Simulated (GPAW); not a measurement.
# Core-hole calculation of the O K edge in SrHfO3 (Pm-3m), part 2 of 3

What does one-electron theory with a core hole give for the O K edge of SrHfO3 (Pm-3m)?

GPAW 26.7.0; X-ray absorption from dipole matrix elements to empty bands, plane-wave PAW LDA.

So far. Step 2 (The field without a hole): The mesh shows a gap of 3.59 eV, so the hole is first treated in a charged cell, without the excited electron. Step 3 (Spectrum without a core hole, O atom 3): Main maxima below 24 eV (height): 2.8 eV (1.93), 4.3 eV (2.36), 10.1 eV (1.83) and 16.6 eV (0.88). A K edge sees empty p states; the first features are O p mixed into the empty d states of the Hf neighbours, and the broad ones above probably into the cations' higher empty bands.

## Step 5: Spectrum with FCH, O atom 3

The holes are 7.1 Å apart. In GPAW the data set carries the hole's charge, so charge=0 means a charged cell and charge=-1 a neutral one. The excited electron is left out and a uniform background balances the charge. After the field has converged, empty bands are computed with the density fixed and the dipole matrix elements are summed.

Input file xas.py:

```python
import numpy as np
from ase import Atoms
from ase.parallel import parprint, paropen
from gpaw import GPAW, PW, FermiDirac, Mixer, MixerDif, setup_paths
from gpaw.test import gen
setup_paths.insert(0, '.')
gen('O', name='fch1s', xcname='LDA', corehole=(1, 0, 1), write_xml=True)
from gpaw.mpi import world
world.barrier()

atoms = Atoms('Hf4Sr4O12',
    cell=[[4.1138, 4.1138, 4.1138],
     [-4.1138, 4.1138, -4.1138],
     [-4.1138, -4.1138, 4.1138]],
    scaled_positions=[[0, 0, 0],
     [0, 0.5, 0.5],
     [0.5, 0, 0.5],
     [0.5, 0.5, 0],
     [0.5, 0, 0],
     [0.5, 0.5, 0.5],
     [0, 0, 0.5],
     [0, 0.5, 0],
     [0.25, 0, 0.25],
     [0.25, 0.5, 0.75],
     [0.75, 0, 0.75],
     [0.75, 0.5, 0.25],
     [0.25, 0.25, 0],
     [0.25, 0.75, 0.5],
     [0.75, 0.25, 0.5],
     [0.75, 0.75, 0],
     [0, 0.75, 0.75],
     [0, 0.25, 0.25],
     [0.5, 0.75, 0.25],
     [0.5, 0.25, 0.75]],
    pbc=True)
atoms.calc = calc = GPAW(legacy_gpaw=True, mode=PW(500), xc='LDA', setups={8: 'fch1s'},
    kpts={'size': (3, 3, 3), 'gamma': True}, occupations=FermiDirac(0.02),
    charge=0, mixer=Mixer(0.1, 5, 50), maxiter=150,
    convergence={'density': 0.0001}, txt='scf.txt')
energy = atoms.get_potential_energy() + calc.get_reference_energy()
ef = calc.get_fermi_level()
out = dict(energy=energy, fermi=ef, forces=atoms.get_forces().tolist())
parprint(f'all-electron energy {energy:.4f} eV, Fermi level {ef:.4f} eV')
ev = np.array([[calc.get_eigenvalues(k, s) for k in range(len(calc.get_ibz_k_points()))] for s in range(calc.get_number_of_spins())])
out['homo'], out['lumo'], out['counts'] = ev[ev < ef].max(), ev[ev > ef].min(), sorted(set((ev < ef).sum((0, 2)).tolist()))
out['filled'] = (ev[:, 0] < ef).sum(1).tolist()

from ase.units import Ha
from gpaw.xas import dipole_matrix_elements
nb = int(calc.get_number_of_electrons() / 2) + 188
top, nb = nb, nb + 8 + nb // 12
nscf = calc.fixed_density(kpts={'size': (4, 4, 4), 'gamma': True}, nbands=nb,
    convergence={'bands': top, 'eigenstates': 1e-5}, maxiter=60, txt='nscf.txt')
cell = atoms.cell.array
ops = [cell.T @ U.T @ np.linalg.inv(cell.T) for U in nscf.wfs.kd.symmetry.op_scc]
filled = [80]  # bands filled in the ground state, by spin
E = np.arange(-6, 34, 0.1)
fwhm = np.interp(E, [4, 25], [0.9, 3.5])
Y, X, zero, highest = 0, 0, 1e9, 1e9
for spin in range(nscf.get_number_of_spins()):
    wfs = nscf.wfs
    A = dipole_matrix_elements(wfs.setups[8])
    eps = np.zeros((wfs.kd.nibzkpts, nb))
    d = np.zeros((3, A.shape[1], wfs.kd.nibzkpts, nb), complex)
    for kpt in wfs.kpt_u:
        if kpt.s == spin and 8 in kpt.P_ani:
            eps[kpt.k] = kpt.eps_n * Ha
            d[:, :, kpt.k] = (kpt.weight * wfs.nspins / 2) ** 0.5 * np.inner(A, kpt.P_ani[8])
    world.sum(eps)
    world.sum(d)
    T = np.einsum('amkn,bmkn->abkn', d, d.conj()).real
    T = sum(np.einsum('ai,ijkn,bj->abkn', R, T, R) for R in ops) / len(ops)
    empty = np.ones_like(eps, bool) & (np.arange(nb) >= filled[spin])
    zero, highest = min(zero, eps[empty].min()), min(highest, eps[:, top - 1].min())
    lines = [(eps, T, empty)] if spin == 0 else lines + [(eps, T, empty)]
for eps, T, empty in lines:
    f = np.einsum('aakn->akn', T).reshape(3, -1)
    x = eps.ravel() - zero
    w = np.interp(x, E, fwhm) / 2.35482
    g = np.exp(-0.5 * ((E[:, None] - x) / w) ** 2) / (w * (2 * np.pi) ** 0.5)
    Y = Y + (f * empty.ravel()) @ g.T
    X = X + (f * ~empty.ravel()) @ g.T
out.update(E=E.round(2).tolist(), xas=Y.tolist(), xes=X.tolist(), zero=zero, valid=highest - zero, nk=len(eps), nb=nb)
for i in range(0, len(E), 10):
    parprint(f'{E[i]:7.2f}', *(f'{v:10.3e}' for v in Y[:, i]))
import json
with paropen('out.json', 'w') as f:
    json.dump(out, f)
```

Started as:

```console
> OMP_NUM_THREADS=1 mpirun -n 4 gpaw python xas.py
```

Numbers of over 12 decimals in the logs are rounded to 6 here.

Log:

```text
Input parameters:
  convergence: {density: 0.0001}
  kpts: {gamma: True,
         size: (3, 3, 3)}
  maxiter: 150
  mixer: {backend: pulay,
          beta: 0.1,
          method: separate,
          nmaxold: 5,
          weight: 50}
  mode: {ecut: 500.0,
         name: pw}
  occupations: {fixmagmom: False,
                name: fermi-dirac,
                width: 0.02}
  setups: {8: fch1s}

Initialize ...

[... PAW data sets ...]

Reference energy: -2007936.484302  # eV

Spin-paired calculation

[... convergence settings ...]
Symmetries present (total): 8
  [... symmetry matrices ...]

27 k-points: 3 x 3 x 3 Monkhorst-Pack grid
6 k-points in the irreducible part of the Brillouin zone
       k-points in crystal coordinates                weights
   0:     0.00000000    0.00000000    0.00000000          1/27
   1:     0.33333333   -0.33333333    0.33333333          2/27
   2:     0.33333333    0.00000000   -0.33333333          4/27
   3:     0.33333333    0.00000000    0.00000000          8/27
   4:     0.33333333    0.33333333   -0.33333333          4/27
   5:     0.33333333    0.33333333    0.33333333          8/27

Wave functions: Plane wave expansion
  Cutoff energy: 500.000 eV
  Number of coefficients (min, max): 7011, 7079
  Pulay-stress correction: 0.000000 eV/Ang^3 (de/decut=0.000000)
  Using FFTW library
  Wavefunction extrapolation:
    Improved wavefunction reuse through dual PAW basis

Occupation numbers: Fermi-Dirac:
  width: 0.0200  # eV

Eigensolver
   Davidson(niter=2)

Densities:
  Coarse grid: 40*40*40 grid
  Fine grid: 80*80*80 grid
  Total Charge: 1.000000

Density mixing:
  Method: separate
  Backend: pulay
  Linear mixing parameter: 0.1
  old densities: 5
  Width of damping distribution: 1.1
  Damping of long wavelength oscillations: 50

[... Hamiltonian set-up ...]
Number of atoms: 20
Number of atomic orbitals: 120
Number of bands in calculation: 100
Number of valence electrons: 160
Bands to converge: occupied

... initialized

Initializing position-dependent things.

Density initialized from atomic densities
Creating initial wave functions:
  100 bands from LCAO basis set

                        O
                         O
                   O    HfO
                    Sr      O Sr

              O      O  O Hf
               O Sr      O
         O    Hf   O    Hf

                    Sr

Atomic positions and initial magnetic moments

Positions:
   0 Hf     0.000000    0.000000    0.000000    ( 0.0000,  0.0000,  0.0000)
   1 Hf    -4.113800    0.000000    0.000000    ( 0.0000,  0.0000,  0.0000)
   2 Hf     0.000000    0.000000    4.113800    ( 0.0000,  0.0000,  0.0000)
   3 Hf     0.000000    4.113800    0.000000    ( 0.0000,  0.0000,  0.0000)
   4 Sr     2.056900    2.056900    2.056900    ( 0.0000,  0.0000,  0.0000)
   5 Sr    -2.056900    2.056900    2.056900    ( 0.0000,  0.0000,  0.0000)
   6 Sr    -2.056900   -2.056900    2.056900    ( 0.0000,  0.0000,  0.0000)
[...]
17 O     -2.056900    0.000000    0.000000    ( 0.0000,  0.0000,  0.0000)
  18 O     -2.056900    4.113800    0.000000    ( 0.0000,  0.0000,  0.0000)
  19 O     -2.056900   -0.000000    4.113800    ( 0.0000,  0.0000,  0.0000)

Unit cell:
           periodic     x           y           z      points  spacing
  1. axis:    yes    4.113800    4.113800    4.113800    40     0.1454
  2. axis:    yes   -4.113800    4.113800   -4.113800    40     0.1454
  3. axis:    yes   -4.113800   -4.113800    4.113800    40     0.1454

  Lengths:   7.125311   7.125311   7.125311
  Angles:  109.471221 109.471221 109.471221

Effective grid spacing dv^(1/3) = 0.1633

iter:   1  -224.997642
iter:   2  -213.644236   -0.71  -0.94
iter:   3  -201.601463   -0.17  -1.05
iter:   4  -201.151148   -1.10  -1.37
iter:   5  -201.130206   -1.53  -1.51
iter:   6  -201.078228c  -1.45  -1.93
iter:   7  -200.890856   -2.18  -2.08
iter:   8  -200.880856   -3.44  -2.44
iter:   9  -200.872773c  -2.76  -2.53
iter:  10  -200.863538c  -3.26  -2.87
iter:  11  -200.862863c  -4.32  -3.19
iter:  12  -200.862775c  -5.42  -3.41
iter:  13  -200.862728c  -5.19  -3.56
iter:  14  -200.862689c  -5.90  -3.76
iter:  15  -200.862692c  -5.99  -3.85
iter:  16  -200.862676c  -6.37  -4.14c
iter:  17  -200.862673c  -6.73  -4.27c
iter:  18  -200.862673c  -7.56c -4.38c

Converged after 18 iterations.

Dipole moment: (0.000000, 0.000000, -0.547316) |e|*Ang

Energy contributions relative to reference atoms: (reference = -2007936.484302)

Kinetic:       +108.389480
Potential:     -141.347142
External:        +0.000000
XC:            -166.676657
Entropy (-ST):   -0.000000
Local:           -1.228354
SIC:             +0.000000
--------------------------
Free energy:   -200.862673
Extrapolated:  -200.862673

Showing only first 2 kpts
 Kpt  Band  Eigenvalues  Occupancy
  0    78      5.61504    2.00000
  0    79      5.73388    2.00000
  0    80      9.24267    0.00000
  0    81      9.24267    0.00000

  1    78      5.38511    2.00000
  1    79      5.78491    2.00000
  1    80      9.72059    0.00000
[...]
Fermi level: 6.41796

Gap: 3.458 eV
Transition (v -> c):
  (s=0, k=1, n=79, [0.33, -0.33, 0.33]) -> (s=0, k=0, n=80, [0.00, 0.00, 0.00])
Direct/indirect transitions are different
Direct gap: 3.509 eV
Transition at: (s=0, k=0, n=79, [0.00, 0.00, 0.00])

Forces in eV/Ang:
  0 Hf    0.00000    0.00000   -3.69435
  1 Hf    0.00000    0.00000    0.00000
  2 Hf    0.00000    0.00000    3.69435
  3 Hf    0.00000    0.00000    0.00000
  4 Sr    0.50944    0.50944   -0.00000
  5 Sr   -0.50944    0.50944   -0.00000
  6 Sr   -0.50944   -0.50944   -0.00000
[...]
17 O     0.65383   -0.00000    0.46514
 18 O    -0.65383   -0.00000   -0.46514
 19 O     0.65383   -0.00000   -0.46514
Scalar-relativistic atomic LDA calculation for O (Oxygen, Z=8)
Core hole in 1s state (1s occupation: 1.0)
300 radial gridpoints.
|------------------------------------------------|
|------------------------------------------------|
[... the atom generator's iteration count ...]

Energy contributions:
-------------------------
Kinetic:      +54.046737
XC:            -5.876031
Potential:   -102.458324
-------------------------
Total:        -54.287618

state      eigenvalue         ekin         rmax
-----------------------------------------------
1s^1.0 :   -21.731873    30.611423        0.127
2s^2.0 :    -1.594915     4.066245        0.801
2p^4.0 :    -1.067100     3.825706        0.682
-----------------------------------------------
(units: Bohr and Hartree)

Generating PAW setup
Kinetic energy of the core from tauc = 30.636371
Cutoffs:
rc(s)=1.300
rc(p)=1.130
rc(d)=1.170
rc(vbar)=1.300
rc(comp)=1.260
rc(nct)=1.300

Kinetic energy of the core states: 30.611423
Charge: 1.0
Core electrons: 1.0
Valence electrons: 6.0
Pseudo-core charge: 0.000198
Shape function alpha=6.299
Pseudo-electron charge 5.280306
state    eigenvalue         norm
--------------------------------
2s(2) :    -1.594915     1.065643
*s    :    -0.594915
2p(4) :    -1.067100     0.787205
*p    :    -0.067100
*d    :     0.000000
--------------------------------

Diagonalizing with gridspacing h=0.050

state   all-electron     PAW
-------------------------------
2s:      -1.594915    -1.596334
2p:      -1.067100    -1.073375
*d:                   -0.060686
*f:                   -0.013559
-------------------------------
all-electron energy -2008137.3470 eV, Fermi level 6.4180 eV
[...]
31.00  5.266e-05  5.266e-05  1.047e-04
  32.00  4.626e-05  4.626e-05  9.789e-05
  33.00  4.409e-05  4.409e-05  8.491e-05
```

Elapsed: 6.5 min, on 4 MPI ranks of Arm Neoverse V1, shared host; peak memory 0.65 GiB; 26 min of CPU time.

The O K spectrum, O atom 3, full core hole (charged cell) (energy from the lowest empty level; intensity scaled to a mean of 1 over the first 20 eV):

| E (eV) | intensity |
| --- | --- |
| -2.00 | 0.00 |
| -1.25 | 0.00 |
| -0.50 | 0.00 |
| 0.25 | 0.13 |
| 1.00 | 0.81 |
| 1.75 | 2.56 |
| 2.50 | 2.05 |
| 3.25 | 1.35 |
| 4.00 | 1.33 |
| 4.75 | 0.91 |
| 5.50 | 0.98 |
| 6.25 | 1.11 |
| 7.00 | 1.11 |
| 7.75 | 1.67 |
| 8.50 | 1.96 |
| 9.25 | 1.45 |
| 10.00 | 0.95 |
| 10.75 | 0.75 |
| 11.50 | 0.57 |
| 12.25 | 0.40 |
| 13.00 | 0.32 |
| 13.75 | 0.41 |
| 14.50 | 0.64 |
| 15.25 | 0.89 |
| 16.00 | 1.00 |
| 16.75 | 0.93 |
| 17.50 | 0.76 |
| 18.25 | 0.62 |
| 19.00 | 0.53 |
| 19.75 | 0.47 |
| 20.50 | 0.42 |
| 21.25 | 0.40 |
| 22.00 | 0.40 |
| 22.75 | 0.45 |
| 23.50 | 0.52 |
| 24.25 | 0.61 |
| 25.00 | 0.70 |
| 25.75 | 0.79 |
| 26.50 | 0.89 |
| 27.25 | 0.98 |
| 28.00 | 1.05 |
| 28.75 | 1.10 |
| 29.50 | 1.13 |
| 30.25 | 1.11 |
| 31.00 | 1.06 |
| 31.75 | 0.99 |

Main maxima below 24 eV (height): 2.0 eV (3.02), 3.6 eV (1.50), 8.3 eV (1.98) and 16.1 eV (1.00). 

The hole costs E(hole) − E(ground) = 525.98 eV, and the lowest empty level of the hole cell on the spectrum's mesh lies at 9.24 eV, which puts the zero at 535.23 eV. One term is added: -8.83 eV, since the hole is spin-paired here and a spin-polarised one costs that much less in the free atom (computed apart). The photon energy is then 526.39 eV. The functional and the charged cell's background leave an error in such absolute values: in the free atom LDA prices this hole 4.1 eV below PBE (computed apart), and PBE is itself good to a few eV.

## Step 6: Excitation energy, O atom 3

With the excited electron kept in the cell the system stays neutral, and the energy difference is an excitation energy by itself. In a small cell that electron takes up a good share of the lowest empty band, or all of one, which shifts the value from the true onset.

Changed against the first core-hole run: core hole to XCH, with the smearing that suits a partly filled band.

Input file scf.py:

```python
import numpy as np
from ase import Atoms
from ase.parallel import parprint, paropen
from gpaw import GPAW, PW, FermiDirac, Mixer, MixerDif, setup_paths
from gpaw.test import gen
setup_paths.insert(0, '.')
gen('O', name='fch1s', xcname='LDA', corehole=(1, 0, 1), write_xml=True)
from gpaw.mpi import world
world.barrier()

atoms = Atoms('Hf4Sr4O12',
    cell=[[4.1138, 4.1138, 4.1138],
     [-4.1138, 4.1138, -4.1138],
     [-4.1138, -4.1138, 4.1138]],
    scaled_positions=[[0, 0, 0],
     [0, 0.5, 0.5],
     [0.5, 0, 0.5],
     [0.5, 0.5, 0],
     [0.5, 0, 0],
     [0.5, 0.5, 0.5],
     [0, 0, 0.5],
     [0, 0.5, 0],
     [0.25, 0, 0.25],
     [0.25, 0.5, 0.75],
     [0.75, 0, 0.75],
     [0.75, 0.5, 0.25],
     [0.25, 0.25, 0],
     [0.25, 0.75, 0.5],
     [0.75, 0.25, 0.5],
     [0.75, 0.75, 0],
     [0, 0.75, 0.75],
     [0, 0.25, 0.25],
     [0.5, 0.75, 0.25],
     [0.5, 0.25, 0.75]],
    pbc=True)
atoms.calc = calc = GPAW(legacy_gpaw=True, mode=PW(500), xc='LDA', setups={8: 'fch1s'},
    kpts={'size': (3, 3, 3), 'gamma': True}, occupations=FermiDirac(0.04),
    charge=-1, mixer=Mixer(0.1, 5, 50), maxiter=150,
    convergence={'density': 0.0001}, txt='scf.txt')
energy = atoms.get_potential_energy() + calc.get_reference_energy()
ef = calc.get_fermi_level()
out = dict(energy=energy, fermi=ef, forces=atoms.get_forces().tolist())
parprint(f'all-electron energy {energy:.4f} eV, Fermi level {ef:.4f} eV')
ev = np.array([[calc.get_eigenvalues(k, s) for k in range(len(calc.get_ibz_k_points()))] for s in range(calc.get_number_of_spins())])
out['homo'], out['lumo'], out['counts'] = ev[ev < ef].max(), ev[ev > ef].min(), sorted(set((ev < ef).sum((0, 2)).tolist()))
out['filled'] = (ev[:, 0] < ef).sum(1).tolist()
import json
with paropen('out.json', 'w') as f:
    json.dump(out, f)
```

Started as:

```console
> OMP_NUM_THREADS=1 mpirun -n 4 gpaw python scf.py
```

Log:

```text
Input parameters:
  charge: -1
  convergence: {density: 0.0001}
  kpts: {gamma: True,
         size: (3, 3, 3)}
  maxiter: 150
  mixer: {backend: pulay,
          beta: 0.1,
          method: separate,
          nmaxold: 5,
          weight: 50}
  mode: {ecut: 500.0,
         name: pw}
  occupations: {fixmagmom: False,
                name: fermi-dirac,
                width: 0.04}
  setups: {8: fch1s}

Initialize ...

[...]
2s(2) :    -1.594915     1.065643
*s    :    -0.594915
2p(4) :    -1.067100     0.787205
*p    :    -0.067100
*d    :     0.000000
--------------------------------

Diagonalizing with gridspacing h=0.050

state   all-electron     PAW
-------------------------------
2s:      -1.594915    -1.596334
2p:      -1.067100    -1.073375
*d:                   -0.060686
*f:                   -0.013559
-------------------------------
all-electron energy -2008127.6394 eV, Fermi level 10.0027 eV
[key lines of the parts left out:]
Converged after 19 iterations.
Dipole moment: (0.000000, 0.000000, -0.538402) |e|*Ang
Free energy:   -191.167842
Fermi level: 10.00270
```

Wall time 61 s (4 MPI ranks); peak memory 0.32 GiB.

The total-energy difference is 535.69 eV. With the free-atom term of -8.83 eV for this edge, the photon energy is 526.86 eV.

## Step 7: Supercell without a hole, the energy reference

The cutoff changes for the next run, so it gets a reference energy of its own.

Edit scf.py of step 6 so:

```diff
@@ -6,3 +6,3 @@
 setup_paths.insert(0, '.')
-gen('O', name='fch1s', xcname='LDA', corehole=(1, 0, 1), write_xml=True)
+gen('O', name='nch1s', xcname='LDA', corehole=(1, 0, 0), write_xml=True)
 from gpaw.mpi import world
@@ -35,5 +35,5 @@
     pbc=True)
-atoms.calc = calc = GPAW(legacy_gpaw=True, mode=PW(500), xc='LDA', setups={8: 'fch1s'},
-    kpts={'size': (3, 3, 3), 'gamma': True}, occupations=FermiDirac(0.04),
-    charge=-1, mixer=Mixer(0.1, 5, 50), maxiter=150,
+atoms.calc = calc = GPAW(legacy_gpaw=True, mode=PW(160), xc='LDA', setups={8: 'nch1s'},
+    kpts={'size': (3, 3, 3), 'gamma': True}, occupations=FermiDirac(0.02),
+    charge=0, mixer=Mixer(0.1, 5, 50), maxiter=150,
     convergence={'density': 0.0001}, txt='scf.txt')
```

Log:

```text
Input parameters:
  convergence: {density: 0.0001}
  kpts: {gamma: True,
         size: (3, 3, 3)}
  maxiter: 150
  mixer: {backend: pulay,
          beta: 0.1,
          method: separate,
          nmaxold: 5,
          weight: 50}
  mode: {ecut: 160.0,
         name: pw}
  occupations: {fixmagmom: False,
                name: fermi-dirac,
                width: 0.02}
  setups: {8: nch1s}

Initialize ...

[...]
2s(2) :    -0.872866     1.079797
*s    :     0.127134
2p(4) :    -0.337925     0.876472
*p    :     0.662075
*d    :     0.000000
--------------------------------

Diagonalizing with gridspacing h=0.050

state   all-electron     PAW
-------------------------------
2s:      -0.872866    -0.873954
2p:      -0.337925    -0.341740
*d:                    0.050276
*f:                    0.077289
-------------------------------
all-electron energy -2008238.2348 eV, Fermi level 8.8085 eV
[key lines of the parts left out:]
Converged after 18 iterations.
Dipole moment: (0.000000, 0.000000, 0.000000) |e|*Ang
Free energy:   +248.916241
Fermi level: 8.80855
```

Run time: 17 s. Hardware: 4 MPI ranks; peak memory 0.21 GiB; 69 s of CPU time.

The run finished; it serves as a test, and its numbers are not taken as the result.

(Continued in part 3 of 3.)

[Banner, clock and machine lines of the logs are left out without a mark of their own.]

[Logs are printed without paths, hosts, clocks, repeated set-up lines and the standing remarks that a program may print on its own settings, such as how far it seeks lower states.]

[Hosts, paths, dates, database ids (printed as entryN), source tags and the programs' standing remarks are cut or masked in the printed files.]

[Lists of maxima count a maximum above −3 eV only where it reaches 4 % of the highest in the window and stands out from its surroundings by 2 % of it (1.5 % where it reaches 55 %); shoulders and weaker maxima are passed over, and of the rest the first, up to two pre-edge ones and the few strongest are named.]
